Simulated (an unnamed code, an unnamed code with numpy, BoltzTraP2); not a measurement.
# Ca2AsI: band edges, effective masses and transport, part 3 of 3

Aim: where do the bands of Ca2AsI have their extrema, how heavy are electrons and holes, and what Seebeck coefficient follows?

unnamed code; DFT LDA, scalar-relativistic, plane waves, PAW.

So far, gap on the ground-state mesh (eV): step 2 (a first look on a coarse mesh) 1.46; step 3 (relaxation) 1.25; step 5 (tight relaxation) 1.25; step 7 (effective masses) 1.25. Also hole density-of-states mass at 300 K (m_e): step 8 (transport from the interpolated bands) 1.93.

**9. BoltzTraP2**

A public code on the same bands checks the own sums.

This step: DFT LDA, scalar-relativistic, plane waves, PAW; rigid bands, constant relaxation time (BoltzTraP2 26.3.1).

Launch:

```sh
$ btp2 -vv -n 2 interpolate -m 8 -e -0.1 -E 0.1 boltztrap.boltztrap
$ btp2 -vv -n 2 integrate interpolation.bt2 250:800:250
```

Numbers of over 12 decimals in the logs are rounded to 6 here.

Output:

```text
[... loader messages cut ...]
INFO    │ successfully loaded a VASP calculation
INFO    │ Fermi energy: 0.304719
INFO    │ Number of independent second-order linear response tensors: 2
INFO    │ Nvalence (before BANDANA) = 52.0
INFO    │ BANDANA output
INFO    │ 23 0.201932 0.262499 True
INFO    │ 24 0.230771 0.282358 True
INFO    │ 25 0.254924 0.282358 True
INFO    │ 26 0.327080 0.390618 True
INFO    │ 27 0.373046 0.410353 True
INFO    │ 28 0.386657 0.423168 True
INFO    │ 29 0.390629 0.443317 True
INFO    │ Nvalence (after BANDANA chops off low and high lying bands) = 6.0
INFO    │ there are 580 irreducible k points in the input
INFO    │ 4640 irreducible k points have been requested
INFO    │ 12 unique rotations
INFO    │ 55680 total k points in the sphere
INFO    │ 4849 irreducible k points have been generated
INFO    │ the interpolation took 1.5 s
INFO    │ about to save the results to <dir>
INFO    │ saving the results took 0.215 s
INFO    │ successfully loaded a BT2 calculation
INFO    │ Fermi energy: 0.304719
INFO    │ sucessfully loaded interpolation.bt2
INFO    │ rebuilding the bands took 1.55 s
INFO    │ computing the DOS took 0.902 s
INFO    │ smoothing the DOS took 0.000528 s
INFO    │ Temperatures: [250. 500. 750.]
INFO    │ Fermi level from DFT: 0.304719
INFO    │ Refined Fermi level: 0.304738
INFO    │ Intrinsic chemical potential for each T: [0.30473848 0.30473848 0.30473848]
INFO    │ Chemical potentials: [0.22391127 0.22430651 0.22470175 0.225097   0.22549224 0.22588748
INFO    │  ...
INFO    │ computing the FD moments took 0.152 s
INFO    │ trace output file: interpolation.trace
INFO    │ conductivity/seebeck output file: interpolation.condtens
INFO    │ Hall coefficient output file: interpolation.halltens
INFO    │ JSON output file: interpolation.btj
```

Run time: 7.7 s. Hardware: 2 threads of Intel Xeon Platinum 8375C at 2.90GHz (Ice Lake), shared host; peak memory 1.2 GiB.

Resolved: 1.6 or more steps of the interpolation mesh to the thermal or Fermi wavevector, and some 400 points in the thermal shell; interpolated between the rows of .condtens and .halltens to the stated doping; y agrees with x. Transport, by row:

```tsv
T (K)	doping (cm^-3, + holes)	mu - E_VBM (eV)	S x (uV/K)	S z (uV/K)	sigma/tau x (1/(Ω m s))	sigma/tau z (1/(Ω m s))	kappa_e/tau x (W/(m K s))	kappa_e/tau z (W/(m K s))	R_H xyz, B along z (cm³/C)	resolved by the mesh
250	-1.00e21	1.537	-27	-25.9	5.92e19	5.25e19	3.54e14	3.15e14	-0.00539	yes
250	-3.00e20	1.367	-57.9	-58.2	1.99e19	1.79e19	1.15e14	1.02e14	-0.018	yes
250	-1.00e20	1.286	-108.2	-107.3	7.02e18	6.29e18	3.70e13	3.35e13	-0.0535	yes
250	-3.00e19	1.236	-188.6	-189.2	2.17e18	1.95e18	1.06e13	9.39e12	-0.178	yes
250	-1.00e19	1.205	-275.1	-276.2	7.34e17	6.56e17	3.45e12	3.06e12	-0.529	yes
250	-1.00e18	1.153	-469.6	-470.5	7.40e16	6.61e16	3.40e11	3.04e11	-5.25	yes
250	1.00e18	0.0842	551.6	540.9	2.37e16	1.84e16	1.17e11	7.75e10	15.2	yes
250	1.00e19	0.0333	355.7	344.4	2.36e17	1.83e17	1.17e12	7.74e11	1.51	yes
250	3.00e19	0.0068	266.1	253.8	6.98e17	5.37e17	3.50e12	2.31e12	0.503	yes
250	1.00e20	-0.0283	176	162.1	2.26e18	1.69e18	1.17e13	7.48e12	0.15	yes
250	3.00e20	-0.0733	109.9	90.9	6.33e18	4.37e18	3.50e13	2.03e13	0.0492	yes
250	1.00e21	-0.1486	67.1	29.3	1.76e19	9.32e18	1.11e14	4.24e13	0.0141	yes
500	-1.00e21	1.532	-53.7	-52.6	5.85e19	5.18e19	6.72e14	5.93e14	-0.0054	yes
500	-3.00e20	1.356	-107.6	-107.2	1.95e19	1.75e19	2.05e14	1.83e14	-0.018	yes
500	-1.00e20	1.265	-179.6	-179.4	6.79e18	6.08e18	6.63e13	5.93e13	-0.0538	yes
500	-3.00e19	1.196	-273.6	-273.5	2.08e18	1.86e18	1.94e13	1.74e13	-0.179	yes
500	-1.00e19	1.143	-365.2	-365.2	6.96e17	6.24e17	6.43e12	5.74e12	-0.536	yes
500	-1.00e18	1.042	-562.2	-562.3	6.99e16	6.26e16	6.39e11	5.70e11	-5.35	yes
500	1.00e18	0.2219	673.1	626.8	2.03e16	1.29e16	2.32e11	7.20e10	14.7	yes
500	1.00e19	0.122	475.6	428.8	2.02e17	1.29e17	2.33e12	7.19e11	1.47	yes
500	3.00e19	0.0733	382.8	335.1	6.03e17	3.80e17	6.98e12	2.13e12	0.487	yes
500	1.00e20	0.0166	285.3	234.5	1.97e18	1.21e18	2.32e13	6.79e12	0.145	yes
500	3.00e20	-0.0428	206.3	146.9	5.65e18	3.18e18	6.92e13	1.80e13	0.0471	yes
500	1.00e21	-0.126	143.8	56.6	1.69e19	7.02e18	2.18e14	4.06e13	0.0127	yes
750	-1.00e21	1.522	-79.1	-77.1	5.74e19	5.08e19	9.42e14	8.17e14	-0.00541	yes
750	-3.00e20	1.337	-147.3	-146.3	1.90e19	1.69e19	2.83e14	2.49e14	-0.018	yes
750	-1.00e20	1.23	-228.1	-227.4	6.54e18	5.86e18	9.26e13	8.18e13	-0.054	yes
750	-3.00e19	1.139	-326.3	-325.7	1.99e18	1.78e18	2.75e13	2.43e13	-0.18	yes
750	-1.00e19	1.064	-419.3	-418.7	6.67e17	5.97e17	9.12e12	8.06e12	-0.539	yes
750	-1.00e18	0.9131	-616.7	-616.3	6.68e16	5.98e16	9.21e11	8.11e11	-5.39	yes
750	1.00e18	0.3864	756.9	670.5	1.80e16	8.45e15	3.69e11	1.06e11	12.7	yes
750	1.00e19	0.2372	561.1	476.2	1.80e17	8.39e16	3.10e12	5.77e11	1.28	yes
750	3.00e19	0.1654	467.5	382	5.38e17	2.49e17	9.27e12	1.71e12	0.423	yes
750	1.00e20	0.0848	367	279.4	1.78e18	7.99e17	3.06e13	5.58e12	0.125	yes
750	3.00e20	0.0063	280.9	187.8	5.21e18	2.16e18	8.92e13	1.59e13	0.0401	yes
750	1.00e21	-0.0933	199.8	92.1	1.64e19	5.16e18	2.70e14	4.65e13	0.0104	yes
```

**10. Transport again, with the gap or the interpolation changed**

Another number of star functions tests whether the interpolation has settled.

This step: DFT LDA, scalar-relativistic, plane waves, PAW (unnamed code with numpy post-processing).

Mean of the diagonal. Seebeck coefficient against n-type doping:

```tsv
n-type doping (cm^-3)	300 K (μV/K)	600 K (μV/K)	900 K (μV/K)
1.0e17	-694	-785	-643
1.0e18	-495	-587	-636
3.0e18	-401	-493	-546
1.0e19	-300	-390	-444
3.0e19	-211	-297	-350
1.0e20	-125	-201	-251
3.0e20	-68.3	-124	-167
1.0e21	-32.3	-63.7	-92.2
```

Mean of the diagonal. Table of Seebeck coefficient by p-type doping:

```tsv
p-type doping (cm^-3)	300 K (μV/K)	600 K (μV/K)	900 K (μV/K)
1.0e17	774	887	-284
1.0e18	575	690	648
3.0e18	481	595	654
1.0e19	378	492	563
3.0e19	287	399	470
1.0e20	193	299	368
3.0e20	121	214	278
1.0e21	67.1	136	187
```

The hot, lightly doped rows show conduction by both carriers. Its onset is set by the gap, which a semilocal level does not get right.

Settings: bands on 18×18×18 points, 673 star functions (1 a point), sums on 72×72×72; no shift of the gap.

For p-type 1e18 cm⁻³ at 900 K the Seebeck coefficient goes from 648 to 648 µV/K.

**11. A request that does not fit**

In this try the input is made faulty on purpose, to show what that does.

An input tried on the way.

This step: DFT LDA, scalar-relativistic, plane waves, PAW (unnamed code).

Input file input.yaml:

```yaml
crystal:
  lattice:
    - [2.1338172981, 1.2319601529, 7.2043550867]
    - [-2.1338172981, 1.2319601529, 7.2043550867]
    - [0.0, -2.4639198214, 7.2043551695]
  atoms:
    - { symbol: Ca, position: [0.2326414727, 0.2326414727, 0.2326414727] }
    - { symbol: Ca, position: [0.7673585273, 0.7673585273, 0.7673585273] }
    - { symbol: As, position: [0.5, 0.5, 0.5] }
    - { symbol: I, position: [1.0, 0.0, 0.0] }
kpoints:
  mp_grid: { grid: [10, 10, 10] }
hamiltonian:
  xc: lda
scf:
  occupations: { method: fixed }
output:
  forces: true
  stress: true
  eigenvalues: true
phonons:
  method: dfpt
  electron_phonon_deformation_potentials: {}
```

Launch:

```sh
$ dft run input.yaml --threads 2 --pin off --max-ram 5120MiB --backend cpu --events-out ev --progress --plain --runs-dir out
```

Output:

```text
Error: YAML parse error: error: line 23 column 43: missing field `window_half_width`
  --> <input>:23:43
   |
21 | phonons:
22 |   method: dfpt
23 |   electron_phonon_deformation_potentials: {}
   |                                           ^ missing field `window_half_width`
```

Elapsed: 0.02 s, on 2 threads; peak memory 0.031 GiB.

The program refused the input before any cycle.

The program's message: “Error: YAML parse error: error: line 23 column 43: missing field `window_half_width`
  --> <input>:23:43
   |
21 | phonons:
22 |   method: dfpt
23 |   electron_phonon_deformation_potentials: {}
   | …”

The fault put into the input: the export lacks its energy window, which has no default.

**12. What came out**

```json
{"gap": "1.217 eV, indirect", "valence-band maximum": "Γ", "conduction-band minimum": "F", "electron masses (mₑ)": "0.268, 0.293, 1.48", "electron valleys": "3", "hole masses along [100], from the top branch down (mₑ)": "1.78, 0.227", "hole masses along [001], from the top branch down (mₑ)": "1.2, 1.2", "Seebeck coefficient at 300 K, n-type 1e19 cm⁻³ (x, y, z)": "-300, -300, -300 µV/K", "Seebeck coefficient at 300 K, p-type 1e19 cm⁻³ (x, y, z)": "383, 383, 368 µV/K"}
```

Ca2AsI has an indirect gap of 1.22 eV at this level, from Γ to F, with conductivity masses of 0.38 mₑ (from the curvature) for electrons and 1.3 mₑ (thermal average) for holes. The conduction valley is strongly anisotropic: its heaviest mass is 5.5 times its lightest. The valence top is 2-fold degenerate, so holes have several branches whose masses depend on direction. At 1e20 cm⁻³ and 300 K the power factor over τ is larger for electrons, by a factor of 1.4; equal relaxation times are assumed, which favours heavy bands. At low doping and high temperature, carriers excited across this gap cut the Seebeck coefficient and raise the Lorenz number. Between 1e17 and 1e18 cm⁻³ the Seebeck coefficient of holes falls by 198 µV/K, the (k/e) ln 10 = 198 µV/K a decade of a non-degenerate gas. The Lorenz number goes from 1.85 there (1.86 for one parabolic band at constant τ) to 2.36 at 1e21 cm⁻³, near the degenerate limit of 2.44, in 1e-8 V²/K². Semilocal functionals usually give gaps that are too small, and light masses that are too light along with them. Spin–orbit coupling is left out, which can shift and split bands of the heavier elements.

[Launcher and loader lines and one remark on files are left out of these logs.]

[Logs are printed without paths, hosts, clocks, repeated set-up lines and the standing remarks that a program may print on its own settings, such as how far it seeks lower states.]

[Hosts, paths, dates, database ids (printed as entryN), source tags and the programs' standing remarks are cut or masked in the printed files.]
